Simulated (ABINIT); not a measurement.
An input for ABINIT 10.8.3 (FeS2 (Marcasite)):

```
acell 3*1.0 Angstrom
rprim 
  4.440000000000 0.000000000000 0.000000000000
  0.000000000000 5.390000000000 0.000000000000
  0.000000000000 0.000000000000 3.370000000000
ntypat 2
znucl 26 16
natom 6
typat 1 1 2 2 2 2
xred 
  0.000000000000 0.000000000000 0.000000000000
  0.500000000000 0.500000000000 0.500000000000
  0.203000000000 0.375000000000 0.000000000000
  0.297000000000 0.875000000000 0.500000000000
  0.797000000000 0.625000000000 0.000000000000
  0.703000000000 0.125000000000 0.500000000000
pp_dirpath "pseudos"
pseudos "Fe.upf, S.upf"
ecut 41
iscf -2
irdden 1
kptopt 0
nkpt 100
kpt 
  0.00000000 0.00000000 0.00000000
  0.06250000 0.00000000 0.00000000
  0.12500000 0.00000000 0.00000000
  0.18750000 0.00000000 0.00000000
  0.25000000 0.00000000 0.00000000
  0.31250000 0.00000000 0.00000000
  0.37500000 0.00000000 0.00000000
  0.43750000 0.00000000 0.00000000
  0.50000000 0.00000000 0.00000000
  0.50000000 0.06250000 0.00000000
  0.50000000 0.12500000 0.00000000
  0.50000000 0.18750000 0.00000000
  0.50000000 0.25000000 0.00000000
  0.50000000 0.31250000 0.00000000
  0.50000000 0.37500000 0.00000000
  0.50000000 0.43750000 0.00000000
  0.50000000 0.50000000 0.00000000
  0.43750000 0.50000000 0.00000000
  0.37500000 0.50000000 0.00000000
  0.31250000 0.50000000 0.00000000
  0.25000000 0.50000000 0.00000000
  0.18750000 0.50000000 0.00000000
  0.12500000 0.50000000 0.00000000
  0.06250000 0.50000000 0.00000000
  0.00000000 0.50000000 0.00000000
  0.00000000 0.43750000 0.00000000
  0.00000000 0.37500000 0.00000000
  0.00000000 0.31250000 0.00000000
  0.00000000 0.25000000 0.00000000
  0.00000000 0.18750000 0.00000000
  0.00000000 0.12500000 0.00000000
  0.00000000 0.06250000 0.00000000
  0.00000000 0.00000000 0.00000000
  0.00000000 0.00000000 0.06250000
  0.00000000 0.00000000 0.12500000
  0.00000000 0.00000000 0.18750000
  0.00000000 0.00000000 0.25000000
  0.00000000 0.00000000 0.31250000
  0.00000000 0.00000000 0.37500000
  0.00000000 0.00000000 0.43750000
  0.00000000 0.00000000 0.50000000
  0.06250000 0.00000000 0.50000000
  0.12500000 0.00000000 0.50000000
  0.18750000 0.00000000 0.50000000
  0.25000000 0.00000000 0.50000000
  0.31250000 0.00000000 0.50000000
  0.37500000 0.00000000 0.50000000
  0.43750000 0.00000000 0.50000000
  0.50000000 0.00000000 0.50000000
  0.50000000 0.06250000 0.50000000
  0.50000000 0.12500000 0.50000000
  0.50000000 0.18750000 0.50000000
  0.50000000 0.25000000 0.50000000
  0.50000000 0.31250000 0.50000000
  0.50000000 0.37500000 0.50000000
  0.50000000 0.43750000 0.50000000
  0.50000000 0.50000000 0.50000000
  0.43750000 0.50000000 0.50000000
  0.37500000 0.50000000 0.50000000
  0.31250000 0.50000000 0.50000000
  0.25000000 0.50000000 0.50000000
  0.18750000 0.50000000 0.50000000
  0.12500000 0.50000000 0.50000000
  0.06250000 0.50000000 0.50000000
  0.00000000 0.50000000 0.50000000
  0.00000000 0.43750000 0.50000000
  0.00000000 0.37500000 0.50000000
  0.00000000 0.31250000 0.50000000
  0.00000000 0.25000000 0.50000000
  0.00000000 0.18750000 0.50000000
  0.00000000 0.12500000 0.50000000
  0.00000000 0.06250000 0.50000000
  0.00000000 0.00000000 0.50000000
  0.50000000 0.00000000 0.00000000
  0.50000000 0.00000000 0.06250000
  0.50000000 0.00000000 0.12500000
  0.50000000 0.00000000 0.18750000
  0.50000000 0.00000000 0.25000000
  0.50000000 0.00000000 0.31250000
  0.50000000 0.00000000 0.37500000
  0.50000000 0.00000000 0.43750000
  0.50000000 0.00000000 0.50000000
  0.00000000 0.50000000 0.00000000
  0.00000000 0.50000000 0.06250000
  0.00000000 0.50000000 0.12500000
  0.00000000 0.50000000 0.18750000
  0.00000000 0.50000000 0.25000000
  0.00000000 0.50000000 0.31250000
  0.00000000 0.50000000 0.37500000
  0.00000000 0.50000000 0.43750000
  0.00000000 0.50000000 0.50000000
  0.50000000 0.50000000 0.00000000
  0.50000000 0.50000000 0.06250000
  0.50000000 0.50000000 0.12500000
  0.50000000 0.50000000 0.18750000
  0.50000000 0.50000000 0.25000000
  0.50000000 0.50000000 0.31250000
  0.50000000 0.50000000 0.37500000
  0.50000000 0.50000000 0.43750000
  0.50000000 0.50000000 0.50000000
istwfk *1
nband 35
nbdbuf 2
tolwfr 1e-08
nstep 40
prtwf 0
prtvol 0
indata_prefix "in"
outdata_prefix "out"
tmpdata_prefix "tmp"
```

The database entry behind the starting cell differs from later determinations by our own check (an axis about 0.6 % short against later determinations), so it need not match the best structure at ambient conditions.

```sh
OMP_NUM_THREADS=1 mpirun -n 8 abinit run.abi > log
```

Question: How long will it take on 8 MPI ranks of Intel Xeon Platinum 8488C (Sapphire Rapids), shared host, and how much memory?

It took 86 s; on shared hardware allow 43 s to 2.9 min. Peak host memory was 0.98 GiB.

[Paths, hosts, dates, memory and timing lines, banners, echoed tables and standing remarks are left out of the program output.]

[Logs are printed without paths, hosts, clocks, repeated set-up lines and the standing remarks that a program may print on its own settings, such as how far it seeks lower states.]

[Runs of the session that timed out or met a known fault of the program may be left out.]

[Hosts, paths, dates, database ids (printed as entryN), source tags and the programs' standing remarks are cut or masked in the printed files.]

[G0W0 gaps are taken among the corrected bands and points alone; a level outside them can change the order at an edge.]

[Where the unnamed code stands beside ABINIT at settings called matched, ABINIT's density can come from a denser mesh and the files from another edition; pairs whose starting gaps differed by over 0.03 eV were left out, so agreement reads better than it is.]
